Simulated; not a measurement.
# The complex V_Li-Cl_F in LiF (Fm-3m) at charge +1

One charge state (+1) of a complex in LiF (Fm-3m), run in a cell of 54 host atoms with 1 site emptied and Cl put on another atom's site.

Program: an electronic-structure code. Level of theory: plane-wave PAW DFT, PBEsol; relaxation and single points of a defect supercell at fixed charge in a uniform background. Results are calculated unless marked as measured.

### Step 1. The starting structure

The cell holds 53 atoms: 26 Li, 26 F and 1 Cl. Its edges and angles: a = 8.499 Å, b = 8.499 Å, c = 8.499 Å, α = 60.0°, β = 60.0°, γ = 60.0°. It derives from LiF (space group Fm-3m). Nearest the centre at fractional (0.583, 0.583, 0.417): Cl28 at 1.00 Å, Li33 at 2.24 Å, Li45 at 2.24 Å, F32 at 2.24 Å, F44 at 2.24 Å, Li35 at 2.24 Å, Li47 at 2.24 Å, F46 at 2.24 Å. The cell carries charge +1.

Structure file:

```xyz
53
Lattice="0.0000 6.0099 6.0099 6.0099 0.0000 6.0099 6.0099 6.0099 0.0000" Properties=species:S:1:pos:R:3 pbc="T T T"
Li    0.0000    0.0000    0.0000
F     2.0033    2.0033    2.0033
Li    2.0033    2.0033    0.0000
F     4.0066    4.0066    2.0033
Li    4.0066    4.0066    0.0000
F     6.0099    6.0099    2.0033
Li    2.0033    0.0000    2.0033
F     4.0066    2.0033    4.0066
Li    4.0066    2.0033    2.0033
F     6.0099    4.0066    4.0066
Li    6.0099    4.0066    2.0033
F     8.0132    6.0099    4.0066
Li    4.0066    0.0000    4.0066
F     6.0099    2.0033    6.0099
Li    6.0099    2.0033    4.0066
F     8.0132    4.0066    6.0099
Li    8.0132    4.0066    4.0066
F    10.0165    6.0099    6.0099
Li    0.0000    2.0033    2.0033
F     2.0033    4.0066    4.0066
Li    2.0033    4.0066    2.0033
F     4.0066    6.0099    4.0066
Li    4.0066    6.0099    2.0033
F     6.0099    8.0132    4.0066
Li    2.0033    2.0033    4.0066
F     4.0066    4.0066    6.0099
Li    4.0066    4.0066    4.0066
Cl    6.0099    6.0099    6.0099
Li    6.0099    6.0099    4.0066
F     8.0132    8.0132    6.0099
Li    4.0066    2.0033    6.0099
F     6.0099    4.0066    8.0132
Li    6.0099    4.0066    6.0099
F     8.0132    6.0099    8.0132
Li    8.0132    6.0099    6.0099
F    10.0165    8.0132    8.0132
Li    0.0000    4.0066    4.0066
F     2.0033    6.0099    6.0099
Li    2.0033    6.0099    4.0066
F     4.0066    8.0132    6.0099
Li    4.0066    8.0132    4.0066
F     6.0099   10.0165    6.0099
Li    2.0033    4.0066    6.0099
F     4.0066    6.0099    8.0132
Li    4.0066    6.0099    6.0099
F     6.0099    8.0132    8.0132
Li    6.0099    8.0132    6.0099
F     8.0132   10.0165    8.0132
Li    4.0066    4.0066    8.0132
F     6.0099    6.0099   10.0165
F     8.0132    8.0132   10.0165
Li    8.0132    8.0132    8.0132
F    10.0165   10.0165   10.0165
```

The host's dielectric constants go in as inputs: 2.09 for the electrons alone, 9.46 with the ions, from a response run on this crystal (DFPT, PBEsol) at that run's own cell.

The cell's shortest repeat is 8.5 Å.

### Step 2. Relaxing the atoms, PBEsol

Random displacements of about 0.05 Å break the site symmetry at the start, so that the relaxation can reach a distorted minimum if there is one. Forces are taken at one point at (¼, ¼, ¼). The cell holds 1 electron fewer than the neutral one, with a uniform background that keeps it neutral on the whole.

A first try with fixed occupations did not converge (60 cycles in all, 11 s). This run has a Fermi–Dirac width of 0.01 eV.

Contents of qp1.relax_smeared/input.yaml:

```yaml
crystal:
  lattice:
    - [0.0, 2.00329385, 2.00329385]
    - [2.00329385, 0.0, 2.00329385]
    - [2.00329385, 2.00329385, 0.0]
  atoms:
    - { symbol: Li, position: [0.0, 0.0, 0.0] }
    - { symbol: F, position: [0.5, 0.5, 0.5] }
  supercell: [3, 3, 3]
  defects: [{ vacancy: 50 }, { substitution: { at: 27, symbol: Cl } }]
total_charge: 1
basis:
  ecutwfc: 420
  xc_grid: 2
hamiltonian:
  xc: pbesol
  pseudopotentials: { kind: paw, paw: { folder: soft_1 }, xc_functional: pbe }
kpoints:
  mp_grid: { grid: [1, 1, 1], shift: [0.25, 0.25, 0.25] }
scf:
  occupations: { method: fermi_dirac, width: 0.01 }
  max_iter: 60
output:
  forces: true
  charged_corrections:
    epsilon: 2.09
    static_epsilon: 9.46
    defect_position: [0.583333, 0.583333, 0.416667]
relax:
  f_tol: 0.02
  max_steps: 80
  random_displacement: { amplitude: 0.05, seed: 461 }
checkpoint:
  write: "../qp1.relax_smeared.run"
  compress: false
  write_wavefunctions: true
  write_every: 100000
```

Started as:

```bash
$ dft run input.yaml --threads 4 --pin off --max-ram 7536MiB --backend cpu --events-out ev --progress --plain --runs-dir out
```

Numbers of over 12 decimals in the logs are rounded to 6 here.

What it wrote:

```text
[... repeated set-up lines and file paths are left out, and long positions are rounded to six places ...]
Engine: dft, aarch64-unknown-linux-gnu
Pseudopotentials: kind: paw
Pseudopotential: Li, paw, valence charge 3, recommended cutoff 420 eV (normal), soft_1/Li.paw
Pseudopotential: F, paw, valence charge 7, recommended cutoff 420 eV (normal), soft_1/F.paw
Pseudopotential: Cl, paw, valence charge 7, recommended cutoff 420 eV (normal), soft_1/Cl.paw
Functional definition: PBEsol
  exchange = pbesol_x
  correlation = pbesol_c
Crystal: 53 atoms, lattice volume = 434.138 Å³
Basis set: ecut = 420 eV, 8441 PW (Γ), exchange–correlation on 120×120×120 points (8 copies of the dense FFT grid, shifted against one another)
Bands: 186, of which v1, the nominal top of the filled ones, is band 133 counted from 1 (132 counted from 0)
Symmetry: 1 space group operations
k-points: 1
Non-local potential: Li, projectors of the file, l = 0: 3, l = 1: 2, l = 2: 1
Non-local potential: F, projectors of the file, l = 0: 2, l = 1: 2, l = 2: 1
Non-local potential: Cl, projectors of the file, l = 0: 2, l = 1: 2, l = 2: 1
PAW form: soft (Blöchl's): semilocal exchange-correlation on the pseudo side does not see the compensation charge
PAW frozen core: F, regenerated for the run's functional, and the local potential with it (the file was generated under x = pbe(κ = 0.804, μ = 0.219515), c = pbe(β = 0.066725))
PAW frozen core: Cl, regenerated for the run's functional, and the local potential with it (the file was generated under x = pbe(κ = 0.804, μ = 0.219515), c = pbe(β = 0.066725))
PAW one-centre angular grid: Li, 110 points (default); XC on 64 Gauss nodes
PAW one-centre angular grid: F, 110 points (default); XC on 64 Gauss nodes
PAW one-centre angular grid: Cl, 110 points (default); XC on 64 Gauss nodes
Initial density: superposition of atomic densities (chi_scale 0.1, normalization cell, long waves kept (reshape's long-wave potential 0.18 eV rms))
Initial wavefunctions: pseudopotential atomic-orbital guess
Functional: x = pbesol(κ = 0.804, μ = 0.123457), c = pbesol(β = 0.046)
SCF iter   1: F=—  HF=-27228.005373 eV  |F-HF|=—  |Δ(HF+E_count)|=         —  Δρ=9.40e-2  dr2=3.63e1  ethr=3.10e-3  ⟨swp⟩=6.0  Hψ=779  notcnv=0  defer=29
preconditioner: auto → Resta (q_TF=auto, 2.514 Å⁻¹)  ε∞=2.9  [insulator: Δε(μ)=0.330 eV  Ē_g=19.008 eV  σ=0.010 eV  W_gap=1.00  n_scr=112 (ndim 8)  ℏωp=26.1 eV  f_vac=0.000  D(μ)=0.00/eV (n_scr^D=0)  ε∞_Penn≈2.9]
SCF iter   2: F=—  HF=-27227.475966 eV  |F-HF|=—  |Δ(HF+E_count)|=   5.29e-1  Δρ=5.22e-2  dr2=7.99e0  ethr=3.10e-3  ⟨swp⟩=2.0  Hψ=267  notcnv=0  defer=43
SCF iter   3: F=—  HF=-27227.414253 eV  |F-HF|=—  |Δ(HF+E_count)|=   6.17e-2  Δρ=4.26e-2  dr2=6.69e0  ethr=3.01e-3  ⟨swp⟩=2.0  Hψ=306  notcnv=0  defer=43
SCF iter   4: F=—  HF=-27227.464581 eV  |F-HF|=—  |Δ(HF+E_count)|=   5.03e-2  Δρ=2.62e-2  dr2=3.39e0  ethr=2.52e-3  ⟨swp⟩=2.0  Hψ=152  notcnv=0  defer=43
SCF iter   5: F=—  HF=-27227.296197 eV  |F-HF|=—  |Δ(HF+E_count)|=   1.68e-1  Δρ=2.61e-2  dr2=2.49e0  ethr=1.28e-3  ⟨swp⟩=1.0  Hψ=214  notcnv=0  defer=43
SCF iter   6: F=—  HF=-27227.237084 eV  |F-HF|=—  |Δ(HF+E_count)|=   5.91e-2  Δρ=3.13e-2  dr2=3.20e0  ethr=9.36e-4  ⟨swp⟩=1.0  Hψ=143  notcnv=0  defer=43
SCF iter   7: F=—  HF=-27227.220492 eV  |F-HF|=—  |Δ(HF+E_count)|=   1.66e-2  Δρ=1.52e-2  dr2=1.26e0  ethr=9.36e-4  ⟨swp⟩=1.0  Hψ=143  notcnv=0  defer=43
SCF iter   8: F=—  HF=-27227.178358 eV  |F-HF|=—  |Δ(HF+E_count)|=   4.21e-2  Δρ=1.09e-2  dr2=7.24e-1  ethr=4.75e-4  ⟨swp⟩=1.0  Hψ=143  notcnv=0  defer=43
SCF iter   9: F=—  HF=-27227.164283 eV  |F-HF|=—  |Δ(HF+E_count)|=   1.41e-2  Δρ=1.07e-2  dr2=4.55e-1  ethr=2.72e-4  ⟨swp⟩=1.0  Hψ=143  notcnv=0  defer=43
SCF iter  10: F=—  HF=-27227.158377 eV  |F-HF|=—  |Δ(HF+E_count)|=   5.91e-3  Δρ=8.46e-3  dr2=2.68e-1  ethr=1.71e-4  ⟨swp⟩=1.0  Hψ=143  notcnv=0  defer=43
SCF iter  11: F=—  HF=-27227.157590 eV  |F-HF|=—  |Δ(HF+E_count)|=   7.87e-4  Δρ=8.22e-3  dr2=4.11e-1  ethr=1.01e-4  ⟨swp⟩=1.0  Hψ=214  notcnv=0  defer=43
SCF iter  12: F=—  HF=-27227.149554 eV  |F-HF|=—  |Δ(HF+E_count)|=   8.04e-3  Δρ=3.91e-3  dr2=8.59e-2  ethr=1.01e-4  ⟨swp⟩=1.0  Hψ=143  notcnv=0  defer=43
SCF iter  13: F=—  HF=-27227.147734 eV  |F-HF|=—  |Δ(HF+E_count)|=   1.82e-3  Δρ=1.52e-3  dr2=1.27e-2  ethr=3.23e-5  ⟨swp⟩=1.0  Hψ=143  notcnv=0  defer=43
SCF iter  14: F=—  HF=-27227.147738 eV  |F-HF|=—  |Δ(HF+E_count)|=   3.34e-6  Δρ=2.91e-3  dr2=4.99e-2  ethr=4.78e-6  ⟨swp⟩=1.0  Hψ=143  notcnv=0  defer=43  recentre
SCF iter  15: F=—  HF=-27227.147754 eV  |F-HF|=—  |Δ(HF+E_count)|=   1.60e-5  Δρ=2.55e-3  dr2=3.81e-2  ethr=4.78e-6  ⟨swp⟩=1.0  Hψ=143  notcnv=0  defer=43
SCF iter  16: F=—  HF=-27227.147133 eV  |F-HF|=—  |Δ(HF+E_count)|=   6.20e-4  Δρ=8.07e-4  dr2=3.70e-3  ethr=4.78e-6  ⟨swp⟩=1.0  Hψ=143  notcnv=0  defer=43
SCF iter  17: F=—  HF=-27227.147417 eV  |F-HF|=—  |Δ(HF+E_count)|=   2.84e-4  Δρ=4.27e-4  dr2=6.23e-4  ethr=1.39e-6  ⟨swp⟩=1.0  Hψ=143  notcnv=0  defer=43
SCF iter  18: F=—  HF=-27227.147384 eV  |F-HF|=—  |Δ(HF+E_count)|=   3.38e-5  Δρ=2.29e-4  dr2=3.18e-4  ethr=2.34e-7  ⟨swp⟩=1.0  Hψ=143  notcnv=0  defer=43
SCF iter  19: F=—  HF=-27227.147382 eV  |F-HF|=—  |Δ(HF+E_count)|=   1.51e-6  Δρ=3.78e-4  dr2=7.43e-4  ethr=1.19e-7  ⟨swp⟩=1.0  Hψ=143  notcnv=0  defer=43  recentre
SCF iter  20: F=—  HF=-27227.147374 eV  |F-HF|=—  |Δ(HF+E_count)|=   7.97e-6  Δρ=1.35e-4  dr2=9.85e-5  ethr=1.19e-7  ⟨swp⟩=1.0  Hψ=143  notcnv=0  defer=43
SCF iter  21: F=-27227.147366 eV  HF=-27227.147371 eV  |F-HF|=4.72e-6  |Δ(HF+E_count)|=   3.03e-6  Δρ=3.70e-5  dr2=5.32e-6  ethr=3.76e-9  ⟨swp⟩=2.0  Hψ=415  notcnv=0
SCF 1 converged in 21 iterations: F = -27227.147366 eV  dr2 = 5.32e-6
  greatest PAW one-centre occupation: 1.000 electrons in one spin orbital (limit 2), on the Li atom at site 28 (counted from 0), in its partial waves of l = 0
relax step   1: F+E_penalty+E_count = -27227.14736643 eV  Δ(F+E_penalty+E_count) = +0.000e0 eV  max|allowed force component| = 3.009e0 eV/Å  Δτ_max = 0.0000 Å  (21 SCF iters, dr2 threshold 1.00e-5 eV, accepted)
[... the SCF cycles and remarks between the steps are left out from here to the last step ...]
relax step   2: F+E_penalty+E_count = -27228.10390042 eV  Δ(F+E_penalty+E_count) = -9.565e-1 eV  max|allowed force component| = 1.981e0 eV/Å  Δτ_max = 0.0859 Å  (15 SCF iters, dr2 threshold 1.00e-4 eV, accepted)
relax step   3: F+E_penalty+E_count = -27229.10559170 eV  Δ(F+E_penalty+E_count) = -1.002e0 eV  max|allowed force component| = 9.620e-1 eV/Å  Δτ_max = 0.2000 Å  (18 SCF iters, dr2 threshold 1.00e-4 eV, accepted)
relax step   4: F+E_penalty+E_count = -27229.31905046 eV  Δ(F+E_penalty+E_count) = -2.135e-1 eV  max|allowed force component| = 4.577e-1 eV/Å  Δτ_max = 0.2000 Å  (14 SCF iters, dr2 threshold 1.00e-4 eV, accepted)
relax step   5: F+E_penalty+E_count = -27229.43037940 eV  Δ(F+E_penalty+E_count) = -1.113e-1 eV  max|allowed force component| = 3.243e-1 eV/Å  Δτ_max = 0.1963 Å  (20 SCF iters, dr2 threshold 4.74e-5 eV, accepted)
relax step   6: F+E_penalty+E_count = -27229.53316827 eV  Δ(F+E_penalty+E_count) = -1.028e-1 eV  max|allowed force component| = 4.561e-1 eV/Å  Δτ_max = 0.1953 Å  (19 SCF iters, dr2 threshold 2.38e-5 eV, accepted)
relax step   7: F+E_penalty+E_count = -27229.63283907 eV  Δ(F+E_penalty+E_count) = -9.967e-2 eV  max|allowed force component| = 3.401e-1 eV/Å  Δτ_max = 0.1951 Å  (15 SCF iters, dr2 threshold 1.00e-4 eV, accepted)
relax step   8: F+E_penalty+E_count = -27229.72070930 eV  Δ(F+E_penalty+E_count) = -8.787e-2 eV  max|allowed force component| = 1.561e-1 eV/Å  Δτ_max = 0.1955 Å  (14 SCF iters, dr2 threshold 6.44e-5 eV, accepted)
relax step   9: F+E_penalty+E_count = -27229.73291320 eV  Δ(F+E_penalty+E_count) = -1.220e-2 eV  max|allowed force component| = 3.107e-1 eV/Å  Δτ_max = 0.1951 Å  (16 SCF iters, dr2 threshold 5.14e-6 eV, accepted)
relax step  10: F+E_penalty+E_count = -27230.00530893 eV  Δ(F+E_penalty+E_count) = -2.724e-1 eV  max|allowed force component| = 1.085e0 eV/Å  Δτ_max = 0.2000 Å  (12 SCF iters, dr2 threshold 2.03e-5 eV, accepted)
relax step  11: F+E_penalty+E_count = -27230.40930552 eV  Δ(F+E_penalty+E_count) = -4.040e-1 eV  max|allowed force component| = 1.116e0 eV/Å  Δτ_max = 0.1948 Å  (6 SCF iters, dr2 threshold 1.00e-4 eV, accepted)
relax step  12: F+E_penalty+E_count = -27230.60480277 eV  Δ(F+E_penalty+E_count) = -1.955e-1 eV  max|allowed force component| = 7.306e-1 eV/Å  Δτ_max = 0.1936 Å  (6 SCF iters, dr2 threshold 1.00e-4 eV, accepted)
relax step  13: F+E_penalty+E_count = -27230.67250572 eV  Δ(F+E_penalty+E_count) = -6.770e-2 eV  max|allowed force component| = 1.965e-1 eV/Å  Δτ_max = 0.1094 Å  (6 SCF iters, dr2 threshold 1.00e-4 eV, accepted)
relax step  14: F+E_penalty+E_count = -27230.68668086 eV  Δ(F+E_penalty+E_count) = -1.418e-2 eV  max|allowed force component| = 6.819e-2 eV/Å  Δτ_max = 0.0438 Å  (6 SCF iters, dr2 threshold 2.79e-6 eV, accepted)
SCF iter   1: F=—  HF=-27230.688502 eV  |F-HF|=—  |Δ(HF+E_count)|=         —  Δρ=2.27e-3  dr2=6.20e-3  ethr=2.03e-5  ⟨swp⟩=5.0  Hψ=495  notcnv=0  defer=49
SCF iter   2: F=—  HF=-27230.690037 eV  |F-HF|=—  |Δ(HF+E_count)|=   1.54e-3  Δρ=1.13e-3  dr2=1.64e-3  ethr=2.33e-6  ⟨swp⟩=2.0  Hψ=216  notcnv=0  defer=49
SCF iter   3: F=—  HF=-27230.690852 eV  |F-HF|=—  |Δ(HF+E_count)|=   8.16e-4  Δρ=9.01e-5  dr2=3.00e-5  ethr=6.16e-7  ⟨swp⟩=2.0  Hψ=263  notcnv=0  defer=49
SCF iter   4: F=—  HF=-27230.691359 eV  |F-HF|=—  |Δ(HF+E_count)|=   5.07e-4  Δρ=2.18e-5  dr2=2.17e-6  ethr=1.13e-8  ⟨swp⟩=2.0  Hψ=249  notcnv=0  defer=49
SCF iter   5: F=—  HF=-27230.691359 eV  |F-HF|=—  |Δ(HF+E_count)|=   5.13e-7  Δρ=7.62e-6  dr2=2.71e-7  ethr=8.17e-10  ⟨swp⟩=2.0  Hψ=249  notcnv=0  defer=49
SCF iter   6: F=-27230.691359 eV  HF=-27230.691359 eV  |F-HF|=1.69e-8  |Δ(HF+E_count)|=   2.93e-8  Δρ=2.74e-6  dr2=2.56e-8  ethr=3.76e-11  ⟨swp⟩=4.0  Hψ=535  notcnv=0
SCF 15 converged in 6 iterations: F = -27230.691359 eV  dr2 = 2.56e-8
relax step  15: F+E_penalty+E_count = -27230.69135928 eV  Δ(F+E_penalty+E_count) = -4.678e-3 eV  max|allowed force component| = 1.600e-2 eV/Å  Δτ_max = 0.0200 Å  (6 SCF iters, accepted)
NSCF: frozen V_eff on 1 k-points
the band table was solved once a step of the walk had ended and its energy, with any forces and stress, was formed, with the checks that follow a solve (843 applications of the Hamiltonian). They found nothing against the state; [...]
SCF converged after 6 iterations
Free energy (F): -27230.691359 eV
Harris-Foulkes:  -27230.691359 eV  (|F-HF|=1.69e-8)
Internal energy: -27230.691359 eV  (E = F + TS)
E sigma→0 (E₀):  -27230.691359 eV
Fermi energy:    3.693206 eV
--- Per-component energies (eV) ---
  E_band       = -3013.530412
  E_kinetic    = 5755.840783
  E_local      = -17336.059931  (includes V_loc(G=0)·N_el)
  E_nonlocal   = 1804.357188
  E_hartree    = 6039.211649
  E_xc         = -2331.599208
  E_vxc        = -2990.638799  (∫ρ·V_xc dr)
  E_paw        = -6383.805518  (= ΣΔE_a)
  E_vpaw       = -2325.479298  (= ΣTr[D̂ρ^β])
  E_aug_tail   = 0.025547  (compensation charges beyond the density's cutoff)
  E_ewald      = -14779.843812
  E_core_change = 1.181941  (= ΣΔE_core)
  E_smearing   = -0.000000  (= −TS)
  E_closure    = 0.000000  (closes the sum)
  E_deformation_potential = 15.703928  (in the stress; not in F)
  Σ components = -27230.691359   (vs F -27230.691359, Δ=0.00e0)
--- Forces (eV/Å), atoms counted from 1 ---
  atom   1  Li     0.00415544     0.00105076    -0.00782369
  atom   2  F     -0.00232382     0.00133561     0.00064053
  [... 23 atoms left out ...]
  atom  26  F     -0.00010321     0.00249951    -0.00063587
  [... 1 atom left out ...]
  atom  28  Cl     0.01376478     0.00059418     0.00432767
  [... 3 atoms left out ...]
  atom  32  F     -0.00097377     0.00490568     0.00413208
  atom  33  Li    -0.00147242    -0.00002575    -0.00266280
  atom  34  F     -0.01215997    -0.00338893     0.00341095
  atom  35  Li    -0.00648425    -0.00031004     0.00002545
  [... 8 atoms left out ...]
  atom  44  F      0.00444555     0.00416870    -0.01600000
  atom  45  Li     0.00127589    -0.00250607     0.00315268
  atom  46  F      0.00075409     0.00199210    -0.00427902
  atom  47  Li    -0.00223616    -0.00189171     0.00191208
  [... 6 atoms left out ...]
  max |Σ_I F_I| component: 8.71e-5 eV/Å
--- Charged-cell corrections in eV (Makov–Payne, q = +1.000 e, ε = 9.460) ---
  F (periodic)     = -27230.691359  (uncorrected; the corrections below are reported, never added to it)
  E_corr1          = +0.290309  (monopole, q²α_M/2εL)
  F Makov-Payne    = -27230.401050  (F + E_corr1; no measured alignment; for a localised charge, not one spread in a band: unchecked)
  no potential alignment in this run, which stands beside a crystal: run the host's input off dft write-host-input, and read the two finished runs by dft place-levels (neither reads a slab, a wire or a sheet, whose cell leaves a vacuum)
--- Band table (eV) ---
  k-point 0: bands = ["-39.1877", "-39.1814", "-39.0424", "-39.0293", [... 178 left out ...] "18.3222", "18.4315", "18.5544", "18.5961"]
--- Relaxed structure (15 steps of the walk, 15 accepted, 0 SCFs on fresh bases) ---
  F+E_penalty+E_count = -27230.69135928 eV   max|allowed force component| = 1.600e-2 eV/Å
  atoms:
    - { symbol: Li, position: [-0.003646, -0.003383, 0.002682] }
    - { symbol: F, position: [0.177851, 0.150868, 0.167764] }
    [... 23 atoms left out ...]
    - { symbol: F, position: [0.500045, 0.496338, 0.170195] }
    [... 1 atom left out ...]
    - { symbol: Cl, position: [0.618401, 0.619323, 0.380311] }
    [... 3 atoms left out ...]
    - { symbol: F, position: [0.484456, 0.796322, 0.204502] }
    - { symbol: Li, position: [0.299695, 0.667462, 0.331854] }
    - { symbol: F, position: [0.473248, 0.876655, 0.525590] }
    - { symbol: Li, position: [0.320001, 0.686987, 0.679005] }
    [... 8 atoms left out ...]
    - { symbol: F, position: [0.875757, 0.473598, 0.123516] }
    - { symbol: Li, position: [0.686458, 0.320331, 0.312590] }
    - { symbol: F, position: [0.795481, 0.485337, 0.512787] }
    - { symbol: Li, position: [0.667255, 0.300300, 0.699326] }
    [... 6 atoms left out ...]
```

Elapsed: 59 s, on 4 threads of Arm Neoverse V2, shared host; peak memory 0.8 GiB; 3.6 min of CPU time.

Relaxation path:

```csv
step,energy less that of the first step (eV),largest force component (eV/Å)
1,0.0000,3.0094
2,-0.9565,1.9807
3,-1.9582,0.9620
4,-2.1717,0.4577
5,-2.2830,0.3243
6,-2.3858,0.4561
7,-2.4855,0.3402
8,-2.5733,0.1561
9,-2.5855,0.3107
10,-2.8579,1.0851
11,-3.2619,1.1161
12,-3.4574,0.7306
13,-3.5251,0.1965
14,-3.5393,0.0682
15,-3.5440,0.0160
```

The atoms that moved most (Å, from the sites as typed, ahead of the random displacement, the mean shift of all atoms taken out):

```csv
atom,dx,dy,dz,length
Cl28,0.001,-0.002,1.432,1.432
F34,0.417,-0.001,0.103,0.429
F44,-0.415,0.002,0.099,0.427
F46,-0.009,-0.145,-0.313,0.344
F32,0.008,0.140,-0.313,0.343
Li33,-0.001,-0.205,-0.194,0.282
Li47,0.000,0.206,-0.192,0.281
Li45,-0.200,0.000,0.044,0.205
```

The largest force component ends at 0.0160 eV/Å, within the tolerance of 0.02 eV/Å. The energy fell by 3.54 eV, counted from the randomly displaced start.

Neighbours of the ideal centre at the end:

| atom | distance (Å) |
| --- | --- |
| Cl28 | 0.427 |
| F46 | 1.976 |
| F32 | 1.991 |
| Li35 | 2.400 |
| Li45 | 2.406 |
| Li47 | 2.507 |
| Li33 | 2.518 |
| F34 | 2.656 |
| F44 | 2.659 |

Among the atoms that came to bonding distance: F32–Cl28 1.88 Å (from 2.83); F46–Cl28 1.88 Å (from 2.83).

(Continued in part 2 of 2.)

[Logs are printed without paths, hosts, clocks, repeated set-up lines and the standing remarks that a program may print on its own settings, such as how far it seeks lower states.]

[Hosts, paths, dates, database ids (printed as entryN), source tags and the programs' standing remarks are cut or masked in the printed files.]

[A defect's name tells the site on which it was built; relaxed atoms can leave that site.]

[For some hosts the program warned that the k-mesh of the response run may be too coarse for force constants and the static dielectric constant; such warnings are not shown here.]
